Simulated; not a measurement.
**RbClO3: valence-band photoemission**

What would valence photoemission of RbClO3 look like, and what sets its shape?

Main program and level: unnamed code; DFT, PBEsol, plane-wave PAW, default files, scalar-relativistic, in the first sound run; inputs show where later runs differ.

**1. The structure**

It takes space group R3m (No. 160, trigonal). The conventional cell has a = 6.092 Å, b = 6.092 Å, c = 8.173 Å, α = 90.00°, β = 90.00°, γ = 120.00°. Nearest to Rb lie 12 O at 3.07 to 3.53 Å. Nearest to Cl lie 3 O at 1.48 Å. O has 2 Cl at 1.48 to 3.05 Å and 4 Rb at 3.07 to 3.53 Å nearest. Farther neighbours and most contacts between anions are not listed.

**2. The base run**

First the ground state, then the DOS by atom and shell, which the cross sections turn into spectra. The DOS is taken on a denser mesh than the density.

Input file input.yaml:

```yaml
crystal:
  lattice:
    - [3.046, 1.75860892, 2.7243333333]
    - [-3.046, 1.75860892, 2.7243333333]
    - [0.0, -3.5172178399, 2.7243333333]
  atoms:
    - { symbol: Rb, position: [0.0, 0.0, 0.0] }
    - { symbol: Cl, position: [0.4668, 0.4668, 0.4668] }
    - { symbol: O, position: [0.1389, 0.5277, 0.5277] }
    - { symbol: O, position: [0.5277, 0.5277, 0.1389] }
    - { symbol: O, position: [0.5277, 0.1389, 0.5277] }
kpoints:
  mp_grid: { grid: [6, 6, 6] }
  band_path:
    path:
      - [[0.0, 0.0, 0.0], [0.5, 0.5, 0.5], [0.555537, 0.444463, 0.5]]
      - [[0.5, -0.444463, 0.444463], [0.5, 0.0, 0.0], [0.0, 0.0, 0.0], [0.472232, -0.472232, 0.0]]
      - [[0.527768, 0.0, 0.472232], [0.5, 0.0, 0.5], [0.0, 0.0, 0.0]]
    npoints: 12
scf:
  occupations: { method: fermi_dirac, width: 0.02 }
  n_extra_bands: 14
hamiltonian:
  xc: pbesol
  pseudopotentials: { kind: paw }
output:
  forces: true
  stress: true
  dos:
    projected: true
    de: 0.05
    e_range: [-28, 12]
    nscf_kmesh: { grid: [10, 10, 10] }
  fatbands: true
  write_density: true
  write_potential: true
  elf: true
  volumetric_format: npy
```

Launch:

```sh
dft run input.yaml --threads 2 --pin off --max-ram 4096MiB --backend cpu --events-out ev --progress --plain --runs-dir out
```

Numbers of over 12 decimals in the logs are rounded to 6 here.

The log of the run:

```text
scf.n_extra_bands = 14 over 17 filled bands (N_el = 34.0): the run solves 31 bands
Engine: dft, aarch64-unknown-linux-gnu
Pseudopotentials: kind: paw
Pseudopotential: Rb, paw, valence charge 9, recommended cutoff 420 eV (normal), Rb.paw
Pseudopotential: Cl, paw, valence charge 7, recommended cutoff 420 eV (normal), Cl.paw
Pseudopotential: O, paw, valence charge 6, recommended cutoff 420 eV (normal), O.paw
Functional definition: PBEsol
  exchange = pbesol_x
  correlation = pbesol_c
Crystal: 5 atoms, lattice volume = 87.561 Å³
Basis set: ecut = 420 eV, 1707 PW (Γ), exchange–correlation on 60×60×60 points (8 copies of the dense FFT grid, shifted against one another)
Bands: 31, of which v1, the nominal top of the filled ones, is band 17 counted from 1 (16 counted from 0)
Symmetry: 6 space group operations
Space group: R3m (ITA 160), of the structure as read, at distance tolerance 4.4e-5 Å
k-points: 32 of 216 (time reversal used)
Non-local potential: Rb, projectors of the file, l = 0: 3, l = 1: 2, l = 2: 2
Non-local potential: Cl, projectors of the file, l = 0: 2, l = 1: 2, l = 2: 2
Non-local potential: O, projectors of the file, l = 0: 2, l = 1: 2, l = 2: 1
PAW form: soft (Blöchl's): semilocal exchange-correlation on the pseudo side does not see the compensation charge
PAW frozen core: Rb, regenerated for the run's functional, and the local potential with it (the file was generated under x = pbe(κ = 0.804, μ = 0.219515), c = pbe(β = 0.066725))
PAW frozen core: Cl, regenerated for the run's functional, and the local potential with it (the file was generated under x = pbe(κ = 0.804, μ = 0.219515), c = pbe(β = 0.066725))
PAW frozen core: O, regenerated for the run's functional, and the local potential with it (the file was generated under x = pbe(κ = 0.804, μ = 0.219515), c = pbe(β = 0.066725))
PAW one-centre angular grid: Rb, 110 points (default); XC on 64 Gauss nodes
PAW one-centre angular grid: Cl, 110 points (default); XC on 64 Gauss nodes
PAW one-centre angular grid: O, 110 points (default); XC on 64 Gauss nodes
Initial density: superposition of atomic densities (neutral atoms: chi_scale 0, normalization atom), corrected by the library's trained network
Initial wavefunctions: pseudopotential atomic-orbital guess
Functional: x = pbesol(κ = 0.804, μ = 0.123457), c = pbesol(β = 0.046)
SCF iter   1: F=—  HF=-5956.678501 eV  |F-HF|=—  |Δ(HF+E_count)|=         —  Δρ=7.94e-3  dr2=3.96e-2  ethr=1.77e-3  ⟨swp⟩=6.4  Hψ=5419  notcnv=0  defer=77
preconditioner: auto → Resta (q_TF=auto, 2.330 Å⁻¹)  ε∞=2.6  [insulator: Δε(μ)=5.304 eV  Ē_g=17.251 eV  σ=0.020 eV  W_gap=1.00  n_scr=20 (ndim 8)  ℏωp=21.7 eV  f_vac=0.076  D(μ)=0.00/eV (n_scr^D=0)  ε∞_Penn≈2.6]
SCF iter   2: F=—  HF=-5956.670710 eV  |F-HF|=—  |Δ(HF+E_count)|=   7.79e-3  Δρ=1.99e-3  dr2=1.86e-3  ethr=1.17e-4  ⟨swp⟩=2.0  Hψ=1750  notcnv=0  defer=192
SCF iter   3: F=—  HF=-5956.671069 eV  |F-HF|=—  |Δ(HF+E_count)|=   3.59e-4  Δρ=9.34e-4  dr2=4.07e-4  ethr=5.48e-6  ⟨swp⟩=2.0  Hψ=1418  notcnv=0  defer=192
SCF iter   4: F=—  HF=-5956.671315 eV  |F-HF|=—  |Δ(HF+E_count)|=   2.45e-4  Δρ=2.30e-4  dr2=2.75e-5  ethr=1.20e-6  ⟨swp⟩=2.0  Hψ=1220  notcnv=0  defer=192
SCF iter   5: F=—  HF=-5956.671312 eV  |F-HF|=—  |Δ(HF+E_count)|=   3.01e-6  Δρ=5.74e-5  dr2=2.06e-6  ethr=8.08e-8  ⟨swp⟩=2.0  Hψ=1088  notcnv=0  defer=192
SCF iter   6: F=-5956.671316 eV  HF=-5956.671316 eV  |F-HF|=1.52e-7  |Δ(HF+E_count)|=   3.92e-6  Δρ=9.09e-6  dr2=6.00e-8  ethr=2.94e-10  ⟨swp⟩=13.5  Hψ=8002  notcnv=0
SCF 1 converged in 6 iterations: F = -5956.671316 eV  dr2 = 6.00e-8
  greatest PAW one-centre occupation: 0.973 electrons in one spin orbital (limit 2), on the Rb atom at site 0 (counted from 0), in its partial waves of l = 0
NSCF: frozen V_eff on 87 k-points
NSCF: frozen V_eff on 116 k-points
SCF converged after 6 iterations
Free energy (F): -5956.671316 eV
Harris-Foulkes:  -5956.671316 eV  (|F-HF|=1.52e-7)
Internal energy: -5956.671316 eV  (E = F + TS)
E sigma→0 (E₀):  -5956.671316 eV
Fermi energy:    5.739871 eV
--- Per-component energies (eV) ---
  E_band       = -201.853390
  E_kinetic    = 887.223879
  E_local      = -2256.133429  (includes V_loc(G=0)·N_el)
  E_nonlocal   = 350.169392
  E_hartree    = 749.650641
  E_xc         = -454.103254
  E_vxc        = -538.478858  (∫ρ·V_xc dr)
  E_paw        = -3668.660032  (= ΣΔE_a)
  E_vpaw       = -143.948449  (= ΣTr[D̂ρ^β])
  E_aug_tail   = 0.007350  (compensation charges beyond the density's cutoff)
  E_ewald      = -1565.133830
  E_core_change = 0.307967  (= ΣΔE_core)
  E_smearing   = -0.000000  (= −TS)
  E_closure    = 0.000000  (closes the sum)
  Σ components = -5956.671316   (vs F -5956.671316, Δ=0.00e0)
--- Forces (eV/Å), atoms counted from 1 ---
  atom   1  Rb    -0.00000000    -0.00000000    -0.03654813
  atom   2  Cl     0.00000000     0.00000000     1.24636966
  atom   3  O     -0.89584779    -0.51721796    -0.40326465
  atom   4  O     -0.00000000     1.03443592    -0.40326465
  atom   5  O      0.89584779    -0.51721796    -0.40326465
  max |Σ_I F_I| component: 2.76e-5 eV/Å
--- Stress (GPa, compression-positive) ---
        3.493489      -0.000000       0.000000
        0.000000       3.493489      -0.000000
        0.000000      -0.000000       1.232624
  P = ⅓ Tr σ = 2.7399 GPa (27.399 kbar)
--- Band table (eV; the first three rows and the last of 32) ---
  k-point 0: bands = [... 13 lower, 1.4773, 1.4773, 2.4472, 2.4540, 8.9672, 10.3623, 10.3623, 10.8036, ... 10 higher]
  k-point 1: bands = [... 13 lower, 1.4150, 1.4489, 2.4346, 2.5326, 9.2315, 10.0918, 10.3262, 10.9539, ... 10 higher]
  k-point 2: bands = [... 13 lower, 1.3832, 1.3923, 2.4040, 2.6320, 9.3772, 10.1078, 10.2946, 10.9864, ... 10 higher]
  k-point 31: bands = [... 13 lower, 1.7410, 1.7410, 2.7361, 3.0717, 8.4149, 8.4149, 9.4489, 12.6262, ... 10 higher]
```

Wall time 24 s (2 threads of Arm Neoverse V2, shared host); peak memory 0.44 GiB; 48 s of CPU time.

The column dr2 measures how far the density is from self-consistency, as an energy; F and HF (Harris–Foulkes) agree once it is small.

Numbers from this step:

```
free energy                                    : -5956.6713 eV
Fermi energy                                   : 5.740 eV
symmetry operations                            : 6
pressure                                       : 2.740 GPa
gap on the k-mesh                              : 5.343 eV
zero of energy                                 : valence-band maximum
share of occupied states in no projected shell : 0.0154 of the occupied states in the window
gap on the path                                : 5.343 eV
least direct gap on the path                   : 5.343 eV
valence top on path                            : 0 eV
```

Electronic bands along the path, in eV, zero at the valence-band maximum; v1 is the highest filled band, c1 the lowest empty one:

```tsv
point	v4	v3	v2	v1	c1	c2
Γ	-1.59	-1.59	-0.62	-0.62	5.90	7.29
halfway	-1.49	-1.49	-0.48	-0.42	6.26	6.26
T	-1.33	-1.33	-0.34	0.00	5.34	5.34
halfway	-1.33	-1.33	-0.34	0.00	5.35	5.35
H2	-1.34	-1.34	-0.35	-0.01	5.38	5.38
jump to H0	-1.34	-1.34	-0.35	-0.01	5.38	5.38
halfway	-1.58	-1.46	-0.56	-0.19	5.81	6.26
L	-1.71	-1.67	-0.69	-0.41	6.07	7.22
halfway	-1.69	-1.65	-0.65	-0.48	6.37	6.86
Γ	-1.59	-1.59	-0.62	-0.62	5.90	7.29
halfway	-1.74	-1.59	-0.66	-0.35	6.39	6.88
S0	-1.55	-1.40	-0.51	-0.23	5.72	5.89
jump to S2	-1.55	-1.40	-0.51	-0.23	5.72	5.89
halfway	-1.55	-1.39	-0.50	-0.24	5.72	5.88
F	-1.55	-1.39	-0.50	-0.24	5.71	5.88
halfway	-1.71	-1.48	-0.58	-0.42	6.37	6.47
Γ	-1.59	-1.59	-0.62	-0.62	5.90	7.29
```

Of the projections kept (Rb s, Rb p, Cl s, Cl p, O s, O p, not projected), the largest for each band there; the rest of the weight can lie on other orbitals:

```tsv
point	v4	v3	v2	v1	c1	c2
Γ	O p 0.95	O p 0.95	O p 0.99	O p 0.73	Rb s 0.61	Cl p 0.43
T	O p 0.93	O p 0.93	O p 1.00	O p 0.67	Cl p 0.45	Cl p 0.45
H2	O p 0.93	O p 0.93	O p 1.00	O p 0.68	Cl p 0.45	Cl p 0.44
H0	O p 0.93	O p 0.93	O p 1.00	O p 0.68	Cl p 0.45	Cl p 0.44
L	O p 0.95	O p 0.91	O p 0.99	O p 0.72	Cl p 0.40	Cl p 0.42
Γ	O p 0.95	O p 0.95	O p 0.99	O p 0.73	Rb s 0.61	Cl p 0.43
```

The DOS has structure finer than the step of the table below, so its rows give means over 2 eV, whole bins alone (the curve runs from -25.3 to 14.2 eV). Peaks (eV: height): total -24.6: 17.8, -24.2: 20, -19.3: 33.5, -8.5: 22.7; O 2p -6.3: 5.69, -2.9: 10.3, -1.6: 12.3, -0.6: 9.77; Rb 4p -8.5: 20.4; Cl 3p -19.3: 8.66, -7.1: 4.33, -6.3: 2.57, 6.0: 1.66; O 2s -24.6: 6.14, -19.3: 22.5.

* holds the states left over by the projection beside any projected weight of its own. The DOS by E, zero at the valence-band maximum; means over each step; 7 of 9 lines; values in states/eV/cell:

```tsv
E (eV)	total	O 2p	Rb 4p	Cl 3p	O 2s	Cl 3s	Rb 5p*
-24	2.00	0.137	2.2e-4	0.0350	0.349	0.454	0
-22	0	0	0	0	0	0	0
-20	2.00	0.104	8.1e-4	0.513	1.35	4.7e-5	0
-18	0	0	0	0	0	0	0
-16	0	0	0	0	0	0	0
-14	0	0	0	0	0	0	0
-12	0.00371	6.6e-4	2.2e-5	5.3e-4	0.00165	8.4e-4	1.3e-5
-10	0.996	0.168	0.0219	0.109	0.444	0.235	0.00365
-8	3.70	0.379	2.87	0.300	0.108	0.00983	0.0119
-6	2.30	1.13	0.0232	0.588	0.472	0.00687	0.0690
-4	0.581	0.535	0	0.00206	1.0e-3	1.5e-4	0.0300
-2	3.42	3.18	0	0.0471	0.00738	0.00319	0.155
0	2.00	1.71	0	0.126	0.00216	0.0800	0.0665
2	0	0	0	0	0	0	0
4	0	0	0	0	0	0	0
6	2.09	0.662	0	0.781	0.138	0.0287	0.329
8	2.93	0.496	0	0.285	0.0558	0.125	1.48
10	3.93	0.122	0	0.0544	0.00879	0.0285	3.56
12	1.60	0.0295	0	0.0114	0.00338	0.00715	1.52
```

Sums over each group's atoms; a table of it gives point samples, which can step over narrow peaks. Table of DOS of the group by E, zero at the valence-band maximum; values in states/eV:

```tsv
E (eV)	O3: O 2p	Rb1: Rb 4p	Cl2: Cl 3p	O3: O 2s	Cl2: Cl 3s	Rb1: Rb 5s	Rb1: Rb 4s
-5.0	0	0	0	0	0	0	0
-2.5	0.529	0	6.7e-4	0.00103	2.6e-5	0.00102	0
0.0	0.551	0	0.122	0.00177	0.0710	0.00341	0
2.5	0	0	0	0	0	0	0
5.0	0	0	0	0	0	0	0
7.5	0.742	0	0.452	0.112	0.212	0.486	0
10.0	0.149	0	0.0654	0.00738	0.0406	0.119	0
12.5	0.0315	0	0.0147	0.00261	0.0109	0.0176	0
```

This run's widths, added to any smearing of the DOS itself: Gaussian 0.3 eV, Lorentzian 0.2 eV. Intensity against binding energy, zero at the valence-band maximum; values in % of the maximum within 13 eV:

```tsv
binding energy (eV)	60 eV	1253.6 eV	1486.7 eV	5414.7 eV
-1	1.42	0.132	0.119	0.0893
0	21.6	2.36	2.13	1.71
1	19.7	0.908	0.756	0.361
2	20.0	0.836	0.685	0.277
3	85.9	2.97	2.37	0.751
4	2.61	0.280	0.255	0.183
5	1.56	0.436	0.407	0.315
6	11.7	3.31	2.99	1.90
7	40.0	14.7	13.5	9.15
8	5.05	18.6	18.6	18.4
9	2.26	7.37	7.35	7.29
10	1.94	2.15	2.07	1.93
11	8.99	7.72	7.30	6.50
12	0.475	0.452	0.434	0.402
13	0.236	0.219	0.212	0.199
14	0.172	0.155	0.149	0.141
15	0.154	0.137	0.131	0.122
16	0.170	0.151	0.143	0.129
17	0.250	0.224	0.210	0.176
18	0.639	0.572	0.527	0.391
19	17.2	15.2	13.8	9.14
20	2.06	1.85	1.69	1.19
21	0.399	0.417	0.394	0.397
22	0.249	0.366	0.363	0.521
23	0.366	0.827	0.846	1.48
24	5.36	23.8	25.0	50.3
25	4.43	6.09	6.03	8.05
```

Maxima picked by a test of local sharpness, so broad peaks and shoulders can be missing; peaks within 0.45 eV of a curve's cut are left out. Valence peaks, by row:

```tsv
photon energy (eV)	binding energy (eV)	height (% of the maximum within 13 eV)	main shell	its share (%)
60	24.57	26.41	O 2s	38.41
60	19.27	52.11	O 2s	77.59
60	10.67	23.5	O 2s	47.02
60	8.425	21.9	Rb 4p	63.86
60	6.475	58.55	O 2p	76.8
60	2.925	92.12	O 2p	99.75
60	1.575	100	O 2p	99.37
60	0.4746	79.16	O 2p	98
1254	24.22	51.38	Rb 4s	89.66
1254	19.27	45.88	O 2s	86.94
1254	10.67	20.31	O 2s	53.68
1254	8.425	100	Rb 4p	98.23
1254	6.475	15.86	O 2s	58.67
1254	0.3246	5.739	Cl 3s	42.5
1487	24.22	53.84	Rb 4s	90.48
1487	19.27	41.79	O 2s	87.73
1487	10.67	19.22	O 2s	52.13
1487	8.425	100	Rb 4p	98.42
1487	6.525	14.2	O 2s	59.55
1487	0.3246	5.12	Cl 3s	47.61
5415	24.22	107.4	Rb 4s	95.08
5415	19.27	27.48	O 2s	93.04
5415	10.67	17.19	Cl 3s	50.43
5415	8.425	100	Rb 4p	98.95
5415	7.025	9.182	Rb 4p	45.52
```

The intensity has structure finer than the step of the table below, so its rows give means over 1 eV, whole bins alone (the curve runs from -25.3 to 1.40 eV). Peaks (eV: height): Cl K-beta -19.3: 93.3, -10.7: 19.6, -6.7: 100.0, -0.3: 22.3; Cl K-beta, E along x -19.3: 140, -6.5: 85.5; Cl K-beta, E along y -19.3: 140, -6.5: 85.5; Cl K-beta, E along z -10.7: 56.4, -7.0: 178, -0.3: 64.4; Cl L2,3 -24.6: 98.2, -10.7: 34.8, -0.3: 12.9.

Shapes are the site's partial DOS without matrix elements, which overweights lines from ligand s bands. Table of intensity by emission energy less the core level's binding energy, zero at the valence-band maximum; means over each step; 7 of 9 lines; values in % of the unpolarised maximum:

```tsv
emission energy less the core level's binding energy (eV)	Cl K-beta	Cl K-beta, E along x	Cl K-beta, E along y	Cl K-beta, E along z	Cl L2,3	O K	O K, E along x
-24	2.78	0.864	0.864	6.62	7.92	1.08	1.42
-23	1.15	1.20	1.20	1.04	0.209	0.0607	0.0754
-22	1.64	2.21	2.21	0.513	0.0744	0.0391	0.0459
-21	3.90	5.65	5.65	0.398	0.0394	0.0505	0.0586
-20	24.4	36.4	36.4	0.432	0.0258	0.375	0.452
-19	56.1	83.9	83.9	0.537	0.0220	2.40	2.91
-18	7.11	10.4	10.4	0.451	0.0158	0.0789	0.0909
-17	2.29	3.18	3.18	0.522	0.0147	0.0450	0.0486
-16	1.29	1.61	1.61	0.651	0.0155	0.0429	0.0448
-15	0.982	1.04	1.04	0.867	0.0189	0.0481	0.0494
-14	0.955	0.802	0.802	1.26	0.0275	0.0594	0.0604
-13	1.20	0.723	0.723	2.15	0.0519	0.0825	0.0827
-12	2.37	0.768	0.768	5.57	0.173	0.159	0.154
-11	12.6	1.06	1.06	35.7	13.4	3.49	3.12
-10	8.01	1.48	1.48	21.1	3.59	1.20	1.15
-9	8.17	3.41	3.41	17.7	0.283	1.47	1.62
-8	18.7	9.00	9.00	38.0	0.386	2.57	2.91
-7	82.3	53.0	53.0	141	0.463	22.7	25.7
-6	46.4	42.6	42.6	54.0	0.264	14.2	17.1
-5	7.06	5.86	5.86	9.47	0.0179	0.931	1.01
-4	3.02	2.37	2.37	4.31	0.0157	2.01	2.12
-3	2.91	2.54	2.54	3.64	0.0470	45.9	50.0
-2	5.60	5.79	5.79	5.20	0.195	33.1	25.0
-1	9.95	4.91	4.91	20.0	0.849	39.4	39.0
0	14.4	0.999	0.999	41.2	4.97	25.4	15.8
```

Sums over each group's atoms; left-over states aren't shared out by site. Site centres, by row:

```tsv
group	element	shell	occupied states	centre of occupied part (eV)	centre up to the window's top (eV)
Rb1	Rb	4s	1.973	-24.23	-24.23
Rb1	Rb	5s	0.2753	-9.641	5.73
Rb1	Rb	4p	5.837	-8.389	-8.389
Cl2	Cl	3s	1.581	-17.51	-12.47
Cl2	Cl	3p	3.44	-10.52	-3.602
O3	O	2s	5.465	-15.81	-14.2
O3	O	2p	14.68	-3.608	-1.902
```

The broadened DOS, unweighted empty DOS has structure finer than the step of the table below, so its rows give means over 0.5 eV, whole bins alone (the curve runs from -0.950 to 13.7 eV). Peaks (eV: height): 6.05: 3.54, 10.35: 6.00, 12.05: 2.69, 13.15: 2.67.

The broadened DOS, unweighted empty DOS by E, zero at the valence-band maximum; means over each step:

```tsv
E (eV)	broadened DOS, unweighted empty DOS (states/eV/cell)
4.5	1.5e-4
5.0	0.0690
5.5	1.29
6.0	3.29
6.5	2.57
7.0	2.45
7.5	2.42
8.0	2.90
8.5	3.24
9.0	3.48
9.5	3.28
10.0	4.33
10.5	5.21
11.0	1.39
11.5	1.03
12.0	2.53
12.5	1.89
13.0	2.35
```

ELF in the ac plane of the conventional cell at fractional y = 0.000, with atoms of Rb and Cl within 0.2 Å of it. It is the smooth field of the valence electrons, not physical close to the nuclei.

Ten even steps from '_' (0.00) to '@' (0.97), each cell a mean:
```
--##%%++____--**##**++..__--%%%%++
%%%%##--______..::::..____..**%%%%
%%##==..____________________::**%%
--::____..::..______..::::____..--
______..==++--..____::==++--______
______::++**==..____::++**==..____
______..====--______::====::______
++--____..::..________::::____..==
@@%%--______________________..**@@
@@@@++..____________________--%%@@
%%%%++--::::__________..::::==##%%
==****++**++::______..==**++++**++
++****####**::______..++####****++
++++**##%%**::________==####**++++
::::==**##==..________::**##++--::
__..::====..____________--==--..__
______....________________....____
____________..--====::____________
**++::____::++##%%%%**--____..--++
%%%%**::__--##%%%%%%%%++..__==%%%%
**%%%%==__--##%%%%%%%%++__::##%%##
..**%%++__..**%%%%%%##==__--%%%%--
```
Columns run along a (6.1 Å), rows up along c (8.2 Å), edges of the conventional cell, whose origin can differ from the input's. Atoms in or near the plane, at fractional coordinates: Rb at (0.00, 0.00), Cl at (0.00, 0.47).

Valence density in the ac plane of the conventional cell at fractional y = 0.000, with atoms of Rb and Cl within 0.2 Å of it. It is the smooth field of the valence electrons, not physical close to the nuclei.

Ten even steps from '0' (0.0 e/Å³) to '9' (3.7 e/Å³), each cell a mean:
```
45200000100000145
43100000000000024
11000000000000001
00000000000000000
00000000000000000
00000000000000000
00000000000000000
00000000000000000
10000000000000000
32000000000000013
44100000000000134
13311000000001242
34331000000012343
22221000000012222
00110000000001100
00000000000000000
00000000000000000
00000000000000000
00000001210000000
21000003751000012
54200014972000135
35300002541000144
```
Columns run along a (6.1 Å), rows up along c (8.2 Å), edges of the conventional cell, whose origin can differ from the input's. Atoms in or near the plane, at fractional coordinates: Rb at (0.00, 0.00), Cl at (0.00, 0.47).

Electrostatic potential energy in the ac plane of the conventional cell at fractional y = 0.000, with atoms of Rb and Cl within 0.2 Å of it. With pseudopotentials it is smooth inside the atoms' cores, unlike the true potential.

Values in eV, 12 rows by 16 columns, each cell a mean:
```
-50 -38  -9   4   8   9   9   9   8   9   9   8   6  -1 -25 -48
 -3   1   5   7   9   9   9   9   9   9   9   9   8   6   3  -2
  8   8   9   9   9   9   9   8   8   8   9   9   9   9   8   8
  9   9   9   9   9   9   9   8   8   8   9   9   9   9   9   9
  5   7   8   9   9   9   9   8   8   8   9   9   9   8   7   6
-34 -22  -2   6   9   9   9   8   8   9   9   9   8   3 -12 -31
-53 -41 -12   0   7   9   9   8   8   9   9   8   4  -5 -28 -51
-17  -7  -1   0   7   9   9   8   8   8   9   8   3  -1  -3 -14
  7   7   8   9   9   9   9   8   8   8   9   9   9   8   8   7
  6   7   8   9   9   9   9   9   8   9   9   9   9   8   7   7
-14  -5   3   6   8   9   5 -11 -16  -1   9   9   7   5  -1 -11
-53 -46 -13   3   8   9   4 -18 -24  -5   8   8   6  -3 -33 -53
```
Columns run along a (6.1 Å; values clipped at the 3rd and 97th percentile), rows up along c (8.2 Å), edges of the conventional cell, whose origin can differ from the input's. Atoms in or near the plane, at fractional coordinates: Rb at (0.00, 0.00), Cl at (0.00, 0.47).

The spectra weight each projected shell by its atomic cross section (Dirac–Hartree–Slater) and angular factor, for unpolarised light with the analyser at 90° from the beam. Broadening, on top of any smearing of the DOS itself: a Gaussian of 0.3 eV and a Lorentzian of 0.2 eV plus 0 times the binding energy (full widths), Fermi edge at 20 K. Curves are cut 10 eV under the photon energy, above any shell that the free atom's threshold puts out of reach, or at the lower edge of the window: 25.3 eV at 60 eV, 25.3 eV at 1253.6 eV, 25.3 eV at 1486.7 eV and 25.3 eV at 5414.7 eV. A star in tables and legends marks shells that hold the states left over by the projection (1.5 % of the filled ones), a stand-in for orbitals that the files don't project on. Dipole terms alone, which is rough above 3 keV; no background, satellites or final-state effects.

How the area divides among the shells (%):

```tsv
shell	60 eV	1253.6 eV	1486.7 eV	5414.7 eV
Rb 4s	1.3	15.1	16.5	32.4
Rb 4p	2.8	37.6	38.9	36.8
Cl 3s	2.0	9.3	9.6	11.2
Cl 3p	3.2	6.4	5.7	1.9
O 2s	14.2	27.0	25.6	16.8
O 2p	76.5	4.4	3.5	0.6
```

Cross sections used, in Mb an electron:

```tsv
shell	60 eV	1253.6 eV	1486.7 eV	5414.7 eV
Rb 4s	0.10	0.0023	0.0017	1.3e-4
Rb 4p	0.098	0.0020	0.0014	5.6e-5
Cl 3s	0.20	0.0018	0.0012	5.8e-5
Cl 3p	0.18	6.3e-4	3.8e-4	5.6e-6
O 2s	0.41	0.0015	9.4e-4	2.4e-5
O 2p	0.89	1.2e-4	6.3e-5	4.6e-7
```

At this level the gap is 5.34 eV on the path.

(Continued in part 2 of 3.)

[Logs are printed without paths, hosts, clocks, repeated set-up lines and the standing remarks that a program may print on its own settings, such as how far it seeks lower states.]

[Hosts, paths, dates, database ids (printed as entryN), source tags and the programs' standing remarks are cut or masked in the printed files.]

[Maps of the electrostatic potential energy from the program leave out the sawtooth potential of an applied field or a dipole correction, so their vacuum need not be flat; work functions include it.]

[Peak lists hold at most the 14 tallest peaks of each spectrum; further lines can be left out.]
